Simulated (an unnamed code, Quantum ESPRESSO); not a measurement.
**PbSe (Pm-3m): converging a phonon run**

Aim: how the phonons of PbSe (Pm-3m) move with one setting, and at what cost.

Program: Quantum ESPRESSO 7.5. Level of theory: DFT LDA, scalar-relativistic, plane waves, PseudoDojo norm-conserving pseudopotentials. Results are calculated unless marked as measured.

### Step 1. The starting structure

The structure is cubic, space group Pm-3m (No. 221). The conventional cell has a = 3.784 Å, b = 3.784 Å, c = 3.784 Å, α = 90.00°, β = 90.00°, γ = 90.00°. Nearest to Pb lie 8 Se at 3.28 Å. Nearest to Se lie 8 Pb at 3.28 Å. Farther neighbours and most contacts between anions are not listed.

### Step 2. A probe with smearing

A cheap run with smearing and empty bands tells whether the crystal has a gap, which decides between fixed occupations and smearing later on.

File probe.in:

```
&CONTROL
  calculation = 'scf'
  prefix      = 'x'
  outdir      = './tmp'
  pseudo_dir  = './pseudo'
  tprnfor     = .true.
  tstress     = .true.
  verbosity   = 'high'
/
&SYSTEM
  ibrav       = 1
  celldm(1)   = 7.15133215
  nat         = 2
  ntyp        = 2
  ecutwfc     = 86.0
  occupations = 'smearing'
  smearing    = 'gaussian'
  degauss     = 0.01
/
&ELECTRONS
  conv_thr         = 1.0d-07
  mixing_beta      = 0.7
  electron_maxstep = 100
/
ATOMIC_SPECIES
 Pb    207.2000  Pb.upf
 Se     78.9710  Se.upf
ATOMIC_POSITIONS crystal
 Pb     0.000000000   0.000000000   0.000000000
 Se     0.500000000   0.500000000   0.500000000
K_POINTS automatic
 6 6 6 0 0 0
```

Started as:

```
OMP_NUM_THREADS=1 mpirun -n 4 pw.x -nk 4 -in probe.in > probe.out
```

The log of the run:

```text
[banners, grids, parts of the stress and lines that vanish by symmetry left out]
Program PWSCF v.7.5
     bravais-lattice index     =            1
     lattice parameter (alat)  =       7.1513  a.u.
[...]
kinetic-energy cutoff     =      86.0000  Ry
     charge density cutoff     =     344.0000  Ry
     scf convergence threshold =      1.0E-07
[...]
Exchange-correlation= SLA  PW   NOGX NOGC
                           (   1   4   0   0   0   0   0)
[...]
48 Sym. Ops., with inversion, found
[...]
(     0          1          0      )
                  (     0          0          1      )
[...]
(  0.0000000  1.0000000  0.0000000 )
                  (  0.0000000  0.0000000  1.0000000 )
[...]
(     0         -1          0      )
                  (     0          0          1      )
[...]
(  0.0000000 -1.0000000  0.0000000 )
[...]
(     0          0          1      )
                  (     1          0          0      )
[...]
( -1.0000000  0.0000000  0.0000000 )
                  (  0.0000000  1.0000000  0.0000000 )
[...]
number of k points=    20  Gaussian smearing, width (Ry)=  0.0100
[...]
End of self-consistent calculation
[...]
the Fermi energy is     9.6948 ev
!    total energy              =    -382.92666482 Ry
[...]
convergence has been achieved in   8 iterations
[...]
atom    1 type  1   force =     0.00000000    0.00000000    0.00000000
     atom    2 type  2   force =     0.00000000    0.00000000    0.00000000
[...]
Total force =     0.000000     Total SCF correction =     0.000000
[...]
total   stress  (Ry/bohr**3)                   (kbar)     P=      -47.64
[...]
XML data file, charge density, pseudopotentials, collected wavefunctions

   JOB DONE.
```

Wall time 7.5 s (4 MPI ranks of Arm Neoverse V1, shared host).

Numbers from this step:

| Property | Result |
| --- | --- |
| volume per atom | 27.10 Å³ |
| pressure | -4.764 GPa |
| gap on the k-mesh | 0 eV |

No gap opens on this mesh, so smearing is kept; the start stands at -4.8 GPa.

### Step 3. Relaxing the cell and atoms

The relaxation runs at a cutoff a fifth above that of the response, since stress converges more slowly with the basis than frequencies do. Forces and stress are brought to rest with tight thresholds.

File relax.in:

```
&CONTROL
  calculation   = 'vc-relax'
  prefix        = 'x'
  outdir        = './tmp'
  pseudo_dir    = './pseudo'
  tprnfor       = .true.
  tstress       = .true.
  forc_conv_thr = 2.0d-05
  etot_conv_thr = 1.0d-07
  nstep         = 40
/
&SYSTEM
  ibrav       = 1
  celldm(1)   = 7.15133215
  nat         = 2
  ntyp        = 2
  ecutwfc     = 103
  occupations = 'smearing'
  smearing    = 'mv'
  degauss     = 0.02
/
&ELECTRONS
  conv_thr         = 1.0d-11
  mixing_beta      = 0.7
  electron_maxstep = 100
/
&IONS
/
&CELL
  press_conv_thr = 0.2
/
ATOMIC_SPECIES
 Pb    207.2000  Pb.upf
 Se     78.9710  Se.upf
ATOMIC_POSITIONS crystal
 Pb     0.000000000   0.000000000   0.000000000
 Se     0.500000000   0.500000000   0.500000000
K_POINTS automatic
 8 8 8 0 0 0
```

Started as:

```
OMP_NUM_THREADS=1 mpirun -n 4 pw.x -nk 4 -in relax.in > relax.out
```

The log of the run:

```text
[banners, grids, parts of the stress and lines that vanish by symmetry left out]
[banner, memory and clock lines left out]
Program PWSCF v.7.5

[...]
kinetic-energy cutoff     =     103.0000  Ry
     charge density cutoff     =     412.0000  Ry
     scf convergence threshold =      1.0E-11
[...]
energy convergence thresh.=      1.0E-07
     force convergence thresh. =      2.0E-05
     press convergence thresh. =      2.0E-01
     Exchange-correlation= SLA  PW   NOGX NOGC
                           (   1   4   0   0   0   0   0)
[...]
48 Sym. Ops., with inversion, found
[...]
number of k points=    35  Marzari-Vanderbilt smearing, width (Ry)=  0.0200
[...]
End of self-consistent calculation
[...]
the Fermi energy is     9.6701 ev
!    total energy              =    -382.92676416 Ry
[...]
convergence has been achieved in  11 iterations
[...]
atom    1 type  1   force =     0.00000000    0.00000000    0.00000000
     atom    2 type  2   force =     0.00000000    0.00000000    0.00000000
     Total force =     0.000000     Total SCF correction =     0.000000
[...]
total   stress  (Ry/bohr**3)                   (kbar)     P=      -47.57
[...]
number of bfgs steps    =   0
[...]
CELL_PARAMETERS (alat=  7.15133215)
[...]
ATOMIC_POSITIONS (crystal)
Pb               0.0000000000        0.0000000000        0.0000000000
Se               0.5000000000        0.5000000000        0.5000000000
[...]
New effective cutoffs (rho, wfc):  418.18  104.68
[...]
End of self-consistent calculation
[...]
the Fermi energy is    10.0400 ev
!    total energy              =    -382.92930073 Ry
[...]
convergence has been achieved in   8 iterations
[...]
atom    1 type  1   force =     0.00000000    0.00000000    0.00000000
     atom    2 type  2   force =     0.00000000    0.00000000    0.00000000
     Total force =     0.000000     Total SCF correction =     0.000000
[...]
total   stress  (Ry/bohr**3)                   (kbar)     P=      -37.01
[...]
number of bfgs steps    =   1
[...]
CELL_PARAMETERS (alat=  7.15133215)
[...]
ATOMIC_POSITIONS (crystal)
Pb               0.0000000000        0.0000000000        0.0000000000
Se               0.5000000000        0.5000000000        0.5000000000
[...]
New effective cutoffs (rho, wfc):  428.59  107.29
[...]
End of self-consistent calculation
[...]
the Fermi energy is    10.6232 ev
!    total energy              =    -382.93176699 Ry
[...]
convergence has been achieved in   8 iterations
[...]
atom    1 type  1   force =     0.00000000    0.00000000    0.00000000
     atom    2 type  2   force =     0.00000000    0.00000000    0.00000000
     Total force =     0.000000     Total SCF correction =     0.000000
[...]
total   stress  (Ry/bohr**3)                   (kbar)     P=      -18.46
[...]
number of bfgs steps    =   2
[...]
CELL_PARAMETERS (alat=  7.15133215)
[...]
ATOMIC_POSITIONS (crystal)
[...]
New effective cutoffs (rho, wfc):  438.83  109.85
[...]
End of self-consistent calculation
[...]
the Fermi energy is    11.2086 ev
!    total energy              =    -382.93244265 Ry
[...]
convergence has been achieved in   9 iterations
[...]
atom    1 type  1   force =     0.00000000    0.00000000    0.00000000
     atom    2 type  2   force =     0.00000000    0.00000000    0.00000000
     Total force =     0.000000     Total SCF correction =     0.000000
[...]
total   stress  (Ry/bohr**3)                   (kbar)     P=        2.51
[...]
number of bfgs steps    =   3
[...]
CELL_PARAMETERS (alat=  7.15133215)
[...]
ATOMIC_POSITIONS (crystal)
[...]
New effective cutoffs (rho, wfc):  437.61  109.54
[...]
End of self-consistent calculation
[...]
the Fermi energy is    11.1383 ev
!    total energy              =    -382.93245386 Ry
[...]
convergence has been achieved in   8 iterations
[...]
atom    1 type  1   force =     0.00000000    0.00000000    0.00000000
     atom    2 type  2   force =     0.00000000    0.00000000    0.00000000
     Total force =     0.000000     Total SCF correction =     0.000000
[...]
total   stress  (Ry/bohr**3)                   (kbar)     P=       -0.13
[...]
number of bfgs steps    =   4
[...]
CELL_PARAMETERS (alat=  7.15133215)
[...]
ATOMIC_POSITIONS (crystal)
[...]
New effective cutoffs (rho, wfc):  437.67  109.56
[...]
End of self-consistent calculation
[...]
the Fermi energy is    11.1418 ev
!    total energy              =    -382.93245390 Ry
[...]
convergence has been achieved in   5 iterations
[...]
atom    1 type  1   force =     0.00000000    0.00000000    0.00000000
     atom    2 type  2   force =     0.00000000    0.00000000    0.00000000
     Total force =     0.000000     Total SCF correction =     0.000000
[...]
total   stress  (Ry/bohr**3)                   (kbar)     P=       -0.00
[...]
bfgs converged in   6 scf cycles and   5 bfgs steps
[...]
End of BFGS Geometry Optimization
     Final enthalpy           =    -382.9324538958 Ry
     File ./tmp/x.bfgs deleted, as requested
[...]
CELL_PARAMETERS (alat=  7.15133215)
[...]
ATOMIC_POSITIONS (crystal)
Pb               0.0000000000        0.0000000000        0.0000000000
Se               0.5000000000        0.5000000000        0.5000000000
[...]
Final scf calculation at the relaxed structure.
[...]
kinetic-energy cutoff     =     103.0000  Ry
     charge density cutoff     =     412.0000  Ry
     scf convergence threshold =      1.0E-13
[...]
press convergence thresh. =      2.0E-01
     Exchange-correlation= SLA  PW   NOGX NOGC
                           (   1   4   0   0   0   0   0)
[...]
48 Sym. Ops., with inversion, found
[...]
number of k points=    35  Marzari-Vanderbilt smearing, width (Ry)=  0.0200
[...]
End of self-consistent calculation
[...]
the Fermi energy is    11.1418 ev
!    total energy              =    -382.93244161 Ry
[...]
convergence has been achieved in  12 iterations
[...]
atom    1 type  1   force =     0.00000000    0.00000000    0.00000000
     atom    2 type  2   force =     0.00000000    0.00000000    0.00000000
     Total force =     0.000000     Total SCF correction =     0.000000
[...]
total   stress  (Ry/bohr**3)                   (kbar)     P=        0.01
[...]
XML data file, charge density, pseudopotentials, collected wavefunctions
```

The job ended after 1.8 min (4 MPI ranks).

Relaxation path:

| step | energy less that of the first step (eV) | largest force (eV/Å) | pressure (GPa) | volume (Å³) |
| --- | --- | --- | --- | --- |
| 1 | 0.0000 | 0.0000 | -4.76 | 54.20 |
| 2 | -0.0345 | 0.0000 | -3.70 | 52.89 |
| 3 | -0.0681 | 0.0000 | -1.85 | 50.98 |
| 4 | -0.0773 | 0.0000 | 0.25 | 49.20 |
| 5 | -0.0774 | 0.0000 | -0.01 | 49.41 |
| 6 | -0.0774 | 0.0000 | 0.00 | 49.40 |
| 7 | -0.0772 | 0.0000 | 0.00 | 49.40 |

| conventional cell, symmetrised | before | after | change |
| --- | --- | --- | --- |
| a (Å) | 3.784 | 3.669 | -3.0 % |
| b (Å) | 3.784 | 3.669 | -3.0 % |
| c (Å) | 3.784 | 3.669 | -3.0 % |
| volume (Å³/atom) | 27.10 | 24.70 | -8.9 % |

The relaxed structure:

```xyz
2
Lattice="3.6692 0.0000 0.0000 0.0000 3.6692 0.0000 0.0000 0.0000 3.6692" Properties=species:S:1:pos:R:3 pbc="T T T"
Pb    0.0000    0.0000    0.0000
Se    1.8346    1.8346    1.8346
```

The last row of the table of steps is pw.x's closing run on a basis chosen anew for the final cell, so its energy can jump.

Read from the output:

```
volume per atom : 24.70 Å³
pressure        : 0.001 GPa
```

The volume changes by -8.9 % from the cell with which this run began.

### Step 4. Ground state

The response is built on this ground state, so it is converged far tighter than an energy would need. Smearing stays on, as the first look found no gap above 0.3 eV.

File scf.in:

```
&CONTROL
  calculation = 'scf'
  prefix      = 'x'
  outdir      = './tmp'
  pseudo_dir  = './pseudo'
  tprnfor     = .true.
  tstress     = .true.
/
&SYSTEM
  ibrav       = 1
  celldm(1)   = 6.93376448
  nat         = 2
  ntyp        = 2
  ecutwfc     = 86.0
  occupations = 'smearing'
  smearing    = 'mv'
  degauss     = 0.02
/
&ELECTRONS
  conv_thr         = 1.0d-12
  mixing_beta      = 0.7
  electron_maxstep = 100
/
ATOMIC_SPECIES
 Pb    207.2000  Pb.upf
 Se     78.9710  Se.upf
ATOMIC_POSITIONS crystal
 Pb     0.000000000   0.000000000   0.000000000
 Se     0.500000000   0.500000000   0.500000000
K_POINTS automatic
 8 8 8 0 0 0
```

Started as:

```
OMP_NUM_THREADS=1 mpirun -n 4 pw.x -nk 4 -in scf.in > scf.out
```

The log of the run:

```text
[banners, grids, parts of the stress and lines that vanish by symmetry left out]
[banner, memory and clock lines left out]
Program PWSCF v.7.5

[...]
kinetic-energy cutoff     =      86.0000  Ry
     charge density cutoff     =     344.0000  Ry
     scf convergence threshold =      1.0E-12
[...]
Exchange-correlation= SLA  PW   NOGX NOGC
                           (   1   4   0   0   0   0   0)
[...]
48 Sym. Ops., with inversion, found
[...]
number of k points=    35  Marzari-Vanderbilt smearing, width (Ry)=  0.0200
[...]
End of self-consistent calculation
[...]
the Fermi energy is    11.1418 ev
!    total energy              =    -382.93240958 Ry
[...]
convergence has been achieved in  11 iterations
[...]
atom    1 type  1   force =     0.00000000    0.00000000    0.00000000
     atom    2 type  2   force =     0.00000000    0.00000000    0.00000000
     Total force =     0.000000     Total SCF correction =     0.000000
[...]
total   stress  (Ry/bohr**3)                   (kbar)     P=       -0.03
[...]
XML data file, charge density, pseudopotentials, collected wavefunctions
```

The job ended after 17 s (4 MPI ranks).

This step gave:

```yaml
pressure: -0.003000 GPa
```

The cell stands at -0.0030 GPa, close enough for phonons.

### Step 5. Zone-centre response

At q = 0 one unit cell holds all displacements; symmetry groups them into irreducible representations that are solved one by one. With smeared occupations no response to a homogeneous field can be asked.

File ph.in:

```
phonons
&INPUTPH
  prefix       = 'x'
  outdir       = './tmp'
  fildyn       = 'g.dyn'
  tr2_ph       = 1.0d-18
  alpha_mix(1) = 0.4
  nmix_ph      = 8
/
0.000000000000 0.000000000000 0.000000000000
```

Started as:

```
OMP_NUM_THREADS=1 mpirun -n 4 ph.x -nk 4 -in ph.in > ph.out
```

The log of the run:

```text
[banners, grids, parts of the stress and lines that vanish by symmetry left out]
[banner, memory and clock lines left out]
Program PHONON v.7.5

     ./tmp/x.save/

     IMPORTANT: XC functional enforced from input :
     Exchange-correlation= PW
                           (   1   4   0   0   0   0   0)
     Any further DFT definition will be discarded
     Please, verify this is what you really want

     G-vector sticks info

     Reading collected, re-writing distributed wavefunctions in ./tmp/

     Number and degeneracy of irreps per q-point
       N         xq(1)         xq(2)         xq(3)   N irreps
       1   0.000000000   0.000000000   0.000000000       2
        3   3

     Calculation of q =    0.0000000   0.0000000   0.0000000

     phonons

     bravais-lattice index     =            1
     lattice parameter (alat)  =       6.9338  a.u.
     unit-cell volume          =     333.3552 (a.u.)^3
     number of atoms/cell      =            2
     number of atomic types    =            2
     kinetic-energy cut-off    =      86.0000  Ry
     charge density cut-off    =     344.0000  Ry
     convergence threshold     =      1.0E-18
     beta                      =       0.4000
     number of iterations used =            8
     Exchange-correlation= PW
                           (   1   4   0   0   0   0   0)

     celldm(1)=    6.93376  celldm(2)=    0.00000  celldm(3)=    0.00000
     celldm(4)=    0.00000  celldm(5)=    0.00000  celldm(6)=    0.00000

     crystal axes: (cart. coord. in units of alat)
               a(1) = (  1.0000  0.0000  0.0000 )
               a(2) = (  0.0000  1.0000  0.0000 )
               a(3) = (  0.0000  0.0000  1.0000 )

     reciprocal axes: (cart. coord. in units 2 pi/alat)
               b(1) = (  1.0000  0.0000  0.0000 )
               b(2) = (  0.0000  1.0000  0.0000 )
               b(3) = (  0.0000  0.0000  1.0000 )

     Atoms inside the unit cell:

     Cartesian axes

     site n.  atom      mass           positions (alat units)
        1  Pb    207.2000   tau(    1) = (    0.00000    0.00000    0.00000  )
        2  Se     78.9710   tau(    2) = (    0.50000    0.50000    0.50000  )

     Computing dynamical matrix for
                    q = (   0.0000000   0.0000000   0.0000000 )

     49 Sym.Ops. (with q -> -q+G )

     G cutoff =  418.9256  (  35825 G-vectors)     FFT grid: ( 45, 45, 45)

     number of k points=    35  Marzari-Vanderbilt smearing, width (Ry)=  0.0200
                       cart. coord. in units 2pi/alat
        k(    1) = (   0.0000000   0.0000000   0.0000000), wk =   0.0039062
        k(    2) = (   0.0000000   0.0000000   0.1250000), wk =   0.0234375
        k(    3) = (   0.0000000   0.0000000   0.2500000), wk =   0.0234375
        [... further k-points left out ...]

     PseudoPot. # 1 for Pb read from file:
     ./pseudo/Pb.upf
     Pseudo is Norm-conserving + core correction, Zval = 14.0
     Using radial grid of 1638 points,  6 beta functions with:
                l(1) =   0
                l(2) =   0
                l(3) =   1
                l(4) =   1
                l(5) =   2
                l(6) =   2

     PseudoPot. # 2 for Se read from file:
     ./pseudo/Se.upf
     Pseudo is Norm-conserving + core correction, Zval = 16.0
     Using radial grid of 1198 points,  6 beta functions with:
                l(1) =   0
                l(2) =   0
                l(3) =   1
                l(4) =   1
                l(5) =   2
                l(6) =   2

     Mode symmetry, O_h (m-3m)  point group:

     Atomic displacements:
     There are    2 irreducible representations

     Representation     1      3 modes -  To be done

     Representation     2      3 modes -  To be done

     Alpha used in Ewald sum =   2.8000

     Representation #   1 modes #   1   2   3

     Self-consistent Calculation
      iter #   1   av.it.:   9.5
      thresh= 1.000E-02 alpha_mix =  0.400 |ddv_scf|^2 =  5.494E-06
      iter #   2   av.it.:  14.2
      thresh= 2.344E-04 alpha_mix =  0.400 |ddv_scf|^2 =  8.125E-08
      iter #   3   av.it.:  15.1
      thresh= 2.850E-05 alpha_mix =  0.400 |ddv_scf|^2 =  3.934E-09
      iter #   4   av.it.:  14.4
      thresh= 6.272E-06 alpha_mix =  0.400 |ddv_scf|^2 =  8.584E-10
      iter #   5   av.it.:  14.6
      thresh= 2.930E-06 alpha_mix =  0.400 |ddv_scf|^2 =  7.516E-12
      iter #   6   av.it.:  14.7
      thresh= 2.741E-07 alpha_mix =  0.400 |ddv_scf|^2 =  7.540E-14
      iter #   7   av.it.:  14.5
      thresh= 2.746E-08 alpha_mix =  0.400 |ddv_scf|^2 =  1.235E-14
      iter #   8   av.it.:  14.8
      thresh= 1.111E-08 alpha_mix =  0.400 |ddv_scf|^2 =  2.768E-16
      iter #   9   av.it.:  15.1
      thresh= 1.664E-09 alpha_mix =  0.400 |ddv_scf|^2 =  7.995E-19

     End of self-consistent calculation

     Convergence has been achieved

     Representation #   2 modes #   4   5   6

     Self-consistent Calculation
      iter #   1   av.it.:   7.4
      thresh= 1.000E-02 alpha_mix =  0.400 |ddv_scf|^2 =  2.243E-06
      iter #   2   av.it.:  13.9
      thresh= 1.498E-04 alpha_mix =  0.400 |ddv_scf|^2 =  1.239E-08
      iter #   3   av.it.:  14.5
      thresh= 1.113E-05 alpha_mix =  0.400 |ddv_scf|^2 =  1.752E-09
      iter #   4   av.it.:  14.5
      thresh= 4.185E-06 alpha_mix =  0.400 |ddv_scf|^2 =  1.417E-10
      iter #   5   av.it.:  14.6
      thresh= 1.190E-06 alpha_mix =  0.400 |ddv_scf|^2 =  2.828E-12
      iter #   6   av.it.:  14.3
      thresh= 1.682E-07 alpha_mix =  0.400 |ddv_scf|^2 =  4.550E-14
      iter #   7   av.it.:  14.3
      thresh= 2.133E-08 alpha_mix =  0.400 |ddv_scf|^2 =  5.011E-15
      iter #   8   av.it.:  15.1
      thresh= 7.079E-09 alpha_mix =  0.400 |ddv_scf|^2 =  7.849E-17
      iter #   9   av.it.:  14.7
      thresh= 8.860E-10 alpha_mix =  0.400 |ddv_scf|^2 =  3.288E-19

     End of self-consistent calculation

     Convergence has been achieved

     Number of q in the star =    1
     List of q in the star:
          1   0.000000000   0.000000000   0.000000000

     Diagonalizing the dynamical matrix

     q = (    0.000000000   0.000000000   0.000000000 )

 **************************************************************************
     freq (    1) =      -1.747685 [THz] =     -58.296487 [cm-1]
     freq (    2) =      -1.747685 [THz] =     -58.296487 [cm-1]
     freq (    3) =      -1.747685 [THz] =     -58.296487 [cm-1]
     freq (    4) =       0.081360 [THz] =       2.713891 [cm-1]
     freq (    5) =       0.081360 [THz] =       2.713891 [cm-1]
     freq (    6) =       0.081360 [THz] =       2.713891 [cm-1]
 **************************************************************************

     Mode symmetry, O_h (m-3m)  point group:

     freq (   1-   3) =        -58.3  [cm-1]   --> T_1u G_15  G_4- I
     freq (   4-   6) =          2.7  [cm-1]   --> T_1u G_15  G_4- I
```

Elapsed: 4.5 min, on 4 MPI ranks.

Read from the output:

```
largest acoustic frequency at the zone centre before the sum rule : 2.71 cm⁻¹
highest optical zone-centre mode (no LO-TO term)                  : -58.3 cm⁻¹
lowest optical zone-centre mode                                   : -58.3 cm⁻¹
```

The acoustic modes at Γ come out as far as 2.7 cm⁻¹ from zero, where they should vanish, a small numerical error. The lowest optical mode is imaginary, 58i cm⁻¹, an instability at this level and on this k mesh.

(Part 1 of 3 ends here.)

[Host names and launcher messages were left out of these logs when they were recorded.]

[Logs are printed without paths, hosts, clocks, repeated set-up lines and the standing remarks that a program may print on its own settings, such as how far it seeks lower states.]

[Hosts, paths, dates, database ids (printed as entryN), source tags and the programs' standing remarks are cut or masked in the printed files.]
